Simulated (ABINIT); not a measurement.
**Optical response of BP**

Aim: the dielectric function of BP, and the optical constants that follow from it.

Main program and level: ABINIT 10.8.3; DFT, PBE, plane waves with norm-conserving potentials (PseudoDojo), scalar-relativistic, independent-particle linear optical response without local fields.

## (1) The starting structure

The structure is cubic, space group F-43m (No. 216). The conventional cell has a = 4.538 Å, b = 4.538 Å, c = 4.538 Å, α = 90.00°, β = 90.00°, γ = 90.00°. Nearest to P lie 4 B at 1.97 Å. Nearest to B lie 4 P at 1.97 Å. Farther neighbours are not listed.

## (2) Ground state, bands and velocity matrix elements

First the ground state: is it a metal or has it a gap?

This step: DFT, PBE, plane waves with norm-conserving potentials (PseudoDojo), scalar-relativistic, ground state, bands at fixed density and velocity matrix elements (ABINIT 10.8.3).

Input file run.abi:

```
# ground state, bands on a dense mesh, and the derivatives d/dk of the wave functions
ndtset 3

ngkpt1 8 8 8
shiftk1 0.0 0.0 0.0
tolvrs1 1.0d-12
nband1 8
prtden1 1

iscf2 -2
getden2 1
ngkpt2 13 13 13
shiftk2 0.0 0.0 0.0
kptopt2 1
nband2 20
nbdbuf2 4
tolwfr2 1.0d-14

optdriver3 8
wfk_task3 "wfk_ddk"
prtevk3 1
getwfk3 2
getden3 1
iscf3 -2
ngkpt3 13 13 13
shiftk3 0.0 0.0 0.0
kptopt3 1
nband3 20

nshiftk 1
occopt 3
tsmear 0.001837
ecut 35.0
nstep 80
iomode 3
chksymbreak 0
chkprim 0
chksymtnons 0
acell 3*1.0 Angstrom
rprim
  0.000000000000 2.269000000000 2.269000000000
  2.269000000000 0.000000000000 2.269000000000
  2.269000000000 2.269000000000 0.000000000000
natom 2
ntypat 2
znucl 15 5
typat 1 2
xred
  0.750000000000 0.750000000000 0.750000000000
  0.000000000000 0.000000000000 0.000000000000
pseudos "P.upf, B.upf"
```

Started as:

```console
> mpirun -n 4 abinit run.abi
```

Numbers of over 12 decimals in the logs are rounded to 6 here.

What it wrote:

```text
DATASET    1 : space group F-4 3 m (#216); Bravais cF (face-center cubic)
 DATASET    2 : space group F-4 3 m (#216); Bravais cF (face-center cubic)
 DATASET    3 : space group F-4 3 m (#216); Bravais cF (face-center cubic)
            ngfft          36      36      36
                         0.04688    0.04688    0.04688    0.04688    0.04688    0.02344
                         0.01172    0.04688    0.04688    0.04688    0.02344    0.01172
                         0.04688    0.02344    0.00586    0.04688    0.09375    0.04688
                         0.04688    0.09375    0.04688    0.02344    0.01172
                         0.00364    0.00273    0.01092    0.01092    0.01092    0.01092
                         0.01092    0.01092    0.01092    0.01092    0.01092    0.01092
                         0.00546    0.00273    0.01092    0.01092    0.01092    0.01092
                         0.01092    0.01092    0.01092    0.01092    0.00546    0.00273
                         0.01092    0.01092    0.01092    0.01092    0.01092    0.01092
                         0.00546    0.00273    0.01092    0.01092    0.01092    0.01092
                         0.00546    0.00273    0.01092    0.01092    0.00546    0.00273
                         0.00364    0.00273    0.01092    0.01092    0.01092    0.01092
                         0.01092    0.01092    0.01092    0.01092    0.01092    0.01092
                         0.00546    0.00273    0.01092    0.01092    0.01092    0.01092
                         0.01092    0.01092    0.01092    0.01092    0.00546    0.00273
                         0.01092    0.01092    0.01092    0.01092    0.01092    0.01092
                         0.00546    0.00273    0.01092    0.01092    0.01092    0.01092
[...]
== DATASET  1 ==================================================================
 Real(R)+Recip(G) space primitive vectors, cartesian coordinates (Bohr,Bohr^-1):
 R(1)=  0.0000000  4.2877886  4.2877886  G(1)= -0.1166102  0.1166102  0.1166102
 R(2)=  4.2877886  0.0000000  4.2877886  G(2)=  0.1166102 -0.1166102  0.1166102
 R(3)=  4.2877886  4.2877886  0.0000000  G(3)=  0.1166102  0.1166102 -0.1166102
 Unit cell volume ucvol=  1.5766311E+02 bohr^3
 Angles (23,13,12)=  6.00000000E+01  6.00000000E+01  6.00000000E+01 degrees
 getcut: wavevector=  0.0000  0.0000  0.0000  ngfft=  36  36  36
 getcut : COMMENT -
     iter   Etot(hartree)      deltaE(h)  residm     vres2
 ETOT  1  -9.867908    -9.868E+00 8.160E-02 1.296E+02
 ETOT  2  -9.892194    -2.429E-02 4.262E-03 2.635E+01
 ETOT  3  -9.896712    -4.519E-03 2.453E-03 1.645E-01
 ETOT  4  -9.896734    -2.151E-05 3.362E-04 2.891E-03
 ETOT  5  -9.896734    -1.653E-07 2.949E-04 7.072E-05
 ETOT  6  -9.896734    -3.151E-09 4.786E-05 8.631E-07
 ETOT  7  -9.896734    -4.586E-11 4.235E-05 1.638E-08
 ETOT  8  -9.896734    -6.093E-13 7.472E-06 4.740E-10
 ETOT  9  -9.896734     5.329E-15 5.969E-06 3.146E-12
 ETOT 10  -9.896734     2.487E-14 1.671E-06 9.441E-15
 At SCF step   10       vres2   =  9.44E-15 < tolvrs=  1.00E-12 =>converged.
 Cartesian components of stress tensor (hartree/bohr^3)
  sigma(1 1)= -3.21504586E-05  sigma(3 2)=  0.00000000E+00
  sigma(2 2)= -3.21504586E-05  sigma(3 1)=  0.00000000E+00
  sigma(3 3)= -3.21504586E-05  sigma(2 1)=  0.00000000E+00
 Mean square residual over all n,k,spin=   11.765E-09; max=  16.706E-07
 Fermi (or HOMO) energy (hartree) =   0.28979   Average Vxc (hartree)=  -0.39956
 Eigenvalues (hartree) for nkpt=  29  k points:
 kpt#   1, nband=  8, wtk=  0.00195, kpt=  0.0000  0.0000  0.0000 (reduced coord)
  -0.30111    0.26701    0.26701    0.26701    0.39220    0.39220    0.39220    0.53741
   2.00000    1.99999    1.99999    1.99999    0.00000    0.00000    0.00000    0.00000
kinetic             :  4.64410726451189E+00
hartree             :  6.30846230236174E-01
xc                  : -3.32226786085886E+00
Ewald energy        : -1.04916197636976E+01
psp_core            :  5.80861330051174E-01
local_psp           : -2.96910746182387E+00
non_local_psp       :  1.03044638830464E+00
internal            : -9.89673387327646E+00
'-kT*entropy'       : -2.46866552263720E-09
total_energy        : -9.89673387574512E+00
total_energy_eV     : -2.69303848066585E+02
 Cartesian components of stress tensor (hartree/bohr^3)
  sigma(1 1)= -3.21504586E-05  sigma(3 2)=  0.00000000E+00
  sigma(2 2)= -3.21504586E-05  sigma(3 1)=  0.00000000E+00
  sigma(3 3)= -3.21504586E-05  sigma(2 1)=  0.00000000E+00
-Cartesian components of stress tensor (GPa)         [Pressure=  9.4590E-01 GPa]
== DATASET  2 ==================================================================
 Real(R)+Recip(G) space primitive vectors, cartesian coordinates (Bohr,Bohr^-1):
 R(1)=  0.0000000  4.2877886  4.2877886  G(1)= -0.1166102  0.1166102  0.1166102
 R(2)=  4.2877886  0.0000000  4.2877886  G(2)=  0.1166102 -0.1166102  0.1166102
 R(3)=  4.2877886  4.2877886  0.0000000  G(3)=  0.1166102  0.1166102 -0.1166102
 Unit cell volume ucvol=  1.5766311E+02 bohr^3
 Angles (23,13,12)=  6.00000000E+01  6.00000000E+01  6.00000000E+01 degrees
 getcut: wavevector=  0.0000  0.0000  0.0000  ngfft=  36  36  36
 getcut : COMMENT -
 Mean square residual over all n,k,spin=   45.711E-16; max=  99.962E-16
 Eigenvalues (hartree) for nkpt=  84  k points:
 kpt#   1, nband= 20, wtk=  0.00046, kpt=  0.0000  0.0000  0.0000 (reduced coord)
  -0.30111    0.26701    0.26701    0.26701    0.39220    0.39220    0.39220    0.53741
   0.69047    0.70970    0.70970    0.84388    0.84388    0.84388    1.05819    1.38180
   1.38180    1.38180    1.61399    1.61406
== DATASET  3 ==================================================================
            ngfft          36      36      36
[...]
0.04688    0.09375    0.04688    0.02344    0.01172
[...]
0.00546    0.00273    0.01092    0.01092    0.00546    0.00273
                         0.00364    0.00273    0.01092    0.01092    0.01092    0.01092
                         0.01092    0.01092    0.01092    0.01092    0.01092    0.01092
                         0.00546    0.00273    0.01092    0.01092    0.01092    0.01092
                         0.01092    0.01092    0.01092    0.01092    0.00546    0.00273
                         0.01092    0.01092    0.01092    0.01092    0.01092    0.01092
                         0.00546    0.00273    0.01092    0.01092    0.01092    0.01092
                         0.00546    0.00273    0.01092    0.01092    0.00546    0.00273
[shortened to cell, iterations, levels, energies and stress; the echo of variables, forces, comments, warnings and credits are left out]
```

The job ended after 13 s (4 MPI ranks of AMD EPYC 9R45, shared host; peak memory 0.1 GiB; 48 s of CPU time).

Numbers from this step:

```
total energy           : -9.897 Ha
gap on the k-mesh      : 1.266 eV
direct gap on the mesh : 3.407 eV
```

There is a gap, 1.27 eV on this mesh (points off the mesh can give less), so no carriers' term is needed.

## (3) Optical response

With the density converged, the vertical transitions are summed over the zone.

This step: DFT, PBE, plane waves with norm-conserving potentials (PseudoDojo), scalar-relativistic, independent-particle linear optical response without local fields (ABINIT 10.8.3).

Input file optic.abi:

```
&FILES
 ddkfile_1 = 'runo_DS3_1_EVK.nc',
 ddkfile_2 = 'runo_DS3_2_EVK.nc',
 ddkfile_3 = 'runo_DS3_3_EVK.nc',
 wfkfile = 'runo_DS2_WFK.nc'
/
&PARAMETERS
 broadening = 0.001837,
 domega = 0.0020212,
 maxomega = 0.80849,
 scissor = 0.0,
 tolerance = 0.002,
 nband_sum = 16
/
&COMPUTATIONS
 num_lin_comp = 1,
 lin_comp = 11,
 num_nonlin_comp = 0,
 num_linel_comp = 0,
 num_nonlin2_comp = 0
/
```

Started as:

```console
> optic optic.abi
```

What it wrote:

```text

 OPTIC has originally been developed by
 S. Sharma, J. K. Dewhurst and C. Ambrosch-Draxl, Phys. Rev. B 67, 165332 (2003), and
 S. Sharma and C. Ambrosch-Draxl, Physica Scripta T 109 (2004).

 rprimd(bohr)      =   0.00000   4.28779   4.28779
                       4.28779   0.00000   4.28779
                       4.28779   4.28779   0.00000
 natom             =       2
 nkpt,mband        =      84      20
 ecut              =  35.00000 Ha
 newocc: new Fermi energy is       0.289456 , with nelect=      8.000000, Number of bisection calls: 27
 Fermi level: 7.8765  (eV)

 fermie            =   0.28946 Ha   7.87649 eV
 Scissor shift     =   0.00000 Ha
 Tolerance on closeness to singularities     =   0.00200 Ha
 Smearing factor      =   0.00184 Ha
 Will use the antiresonant approximation (meaning that the antiresonant terms are neglected)
 Will not perform the bands decomposition
 linear coeffs to be calculated :
 11
 non-linear coeffs to be calculated :

 electronic part of electro-optic coeffs to be calculated :

 non-linear coeffs (V2) to be calculated :

 linear optic matrix elements will be printed :0
 optic : Call pmat2cart
 No scissor shift to be applied. Returning to main optic routine.
 optic : Call linopt
  linopt            1           1
 calculated the component:           1           1   of dielectric function
  with broadening:         (0.000000,1.83700000000000009E-003)
 and scissors shift:   0.000000
 energy window:   45.794180      eV   1.682905      Ha
 optic : Call nlinopt
 optic : Call linelop
 optic : Call nonlinopt

================================================================================

 Calculation completed.
-
program: optic
version: 10.8.3
start_datetime:
end_datetime:
overall_cpu_time:           0.1
overall_wall_time:           0.1
mpi_procs: 1
omp_threads: 1
...
```

Wall time 0.68 s (1 thread); peak memory 0.05 GiB.

This step gave:

```
electronic dielectric constant ε∞, mean over x, y and z (by symmetry where fewer were run) : 9.463
```

The Im ε, E ∥ x has structure finer than the step of the table below, so its rows give means over 1 eV, whole bins alone (the curve runs from 0.0550 to 21.9 eV). Peaks (eV: height): 3.8: 9.54, 4.6: 13.9, 5.8: 44.6, 6.7: 39.4.

Sum at mesh points, not converged in k; values under the direct gap are tails of Lorentzian lines. The Im ε, E ∥ x by photon energy; means over each step:

photon energy (eV), Im ε, E ∥ x and a bar:
```
        1        0.0 
        2        0.1 
        3        0.4 
        4        4.6 #####
        5       13.1 ###############
        6       26.8 ##############################
        7       17.1 ###################
        8        5.1 ######
        9        6.1 #######
       10        3.0 ###
       11        2.0 ##
       12        2.1 ##
       13        1.1 #
       14        1.0 #
       15        0.7 #
       16        0.6 #
       17        0.5 #
       18        0.3 
       19        0.3 
       20        0.3 
       21        0.2
```

The reflectivity at normal incidence, E ∥ x has structure finer than the step of the table below, so its rows give means over 0.5 eV, whole bins alone (the curve runs from 0.0550 to 21.9 eV). Peaks (eV: height): 5.94: 70.6, 6.71: 76.1, 7.48: 77.5, 10.61: 78.3, 12.54: 72.2, 16.00: 70.6, 17.87: 72.5.

Sum at mesh points, not converged in k. Table of reflectivity at normal incidence, E ∥ x by photon energy; means over each step:

```
photon energy (eV)  reflectivity at normal incidence, E ∥ x (%)
               0.5                                         26.1
               1.0                                         26.5
               1.5                                         27.1
               2.0                                         28.2
               2.5                                         29.7
               3.0                                         32.2
               3.5                                         36.4
               4.0                                         37.5
               4.5                                         41.5
               5.0                                         43.6
               5.5                                         54.8
               6.0                                         59.6
               6.5                                         59.0
               7.0                                         67.6
               7.5                                         72.3
               8.0                                         61.6
               8.5                                         48.9
               9.0                                         57.0
               9.5                                         62.2
              10.0                                         68.3
              10.5                                         70.2
              11.0                                         53.2
              11.5                                         51.7
              12.0                                         53.7
              12.5                                         66.9
              13.0                                         61.1
              13.5                                         58.5
              14.0                                         55.9
              14.5                                         56.1
              15.0                                         60.7
              15.5                                         56.2
              16.0                                         62.8
              16.5                                         51.7
              17.0                                         58.4
              17.5                                         51.9
              18.0                                         62.8
              18.5                                         49.7
              19.0                                         53.2
              19.5                                         46.2
              20.0                                         47.6
              20.5                                         41.7
              21.0                                         44.4
              21.5                                         45.7
```

The loss function −Im 1/ε at q → 0, E ∥ x has structure finer than the step of the table below, so its rows give means over 0.5 eV, whole bins alone (the curve runs from 0.0550 to 21.9 eV). Peaks (eV: height): 21.61: 5.85, 21.89: 10.0.

Sum at mesh points, not converged in k; values under the direct gap are tails of Lorentzian lines. Table of loss function −Im 1/ε at q → 0, E ∥ x by energy loss; means over each step:

```csv
energy loss (eV),"loss function −Im 1/ε at q → 0, E ∥ x"
2.5,8.5e-4
3.0,0.00133
3.5,0.00616
4.0,0.0194
4.5,0.0187
5.0,0.0214
5.5,0.0202
6.0,0.0438
6.5,0.0362
7.0,0.0442
7.5,0.0475
8.0,0.0896
8.5,0.137
9.0,0.0972
9.5,0.0946
10.0,0.0907
10.5,0.115
11.0,0.205
11.5,0.221
12.0,0.202
12.5,0.157
13.0,0.222
13.5,0.268
14.0,0.319
14.5,0.329
15.0,0.325
15.5,0.440
16.0,0.417
16.5,0.613
17.0,0.613
17.5,0.755
18.0,0.788
18.5,1.23
19.0,1.54
19.5,1.62
20.0,2.30
20.5,2.74
21.0,3.05
21.5,4.60
```

At chosen wavelengths:

```
wavelength (nm)     n      k  R (%)     1/α
           1064  3.13  0.005   26.6   17 µm
            800  3.18  0.007   27.2  8.7 µm
            633  3.25  0.010   28.1  4.9 µm
            532  3.34  0.014   29.1  3.0 µm
            450  3.49  0.021   30.7  1.7 µm
            365  3.90  0.222   35.2  131 nm
            248  4.70  0.962   43.7   21 nm
```

Below the direct gap, k and the depth come from the tails of the Lorentzian lines, not from transitions.

Rows near the edge hang on the gap, which this functional as a rule makes too small, and phonon-assisted absorption is left out.

## (4) Outcome

```json
{"electronic dielectric constant ε∞, mean over x, y and z (by symmetry where fewer were run) (independent particles)": "9.46"}
```

What this shows: At this level (PBE, independent particles) BP has ε∞ = 9.46 and n = 3.10 at 1550 nm. On the mesh the gap is 1.27 eV and the least direct gap 3.41 eV, so on this mesh the band edges lie at different points. Excitons and phonon-assisted transitions are missing, and so are local fields; PBE gaps are as a rule too small, which pulls the onset down and ε∞ up. The sum runs over mesh points 0.18 Å⁻¹ apart with no interpolation, so peaks are partly noise of the mesh and static values carry its error. Besides steps told in other documents, this task had 1 run with a known fault of program or setting; those not told in a step above aren't shown.

[Logs are printed without paths, hosts, clocks, repeated set-up lines and the standing remarks that a program may print on its own settings, such as how far it seeks lower states.]

[Hosts, paths, dates, database ids (printed as entryN), source tags and the programs' standing remarks are cut or masked in the printed files.]
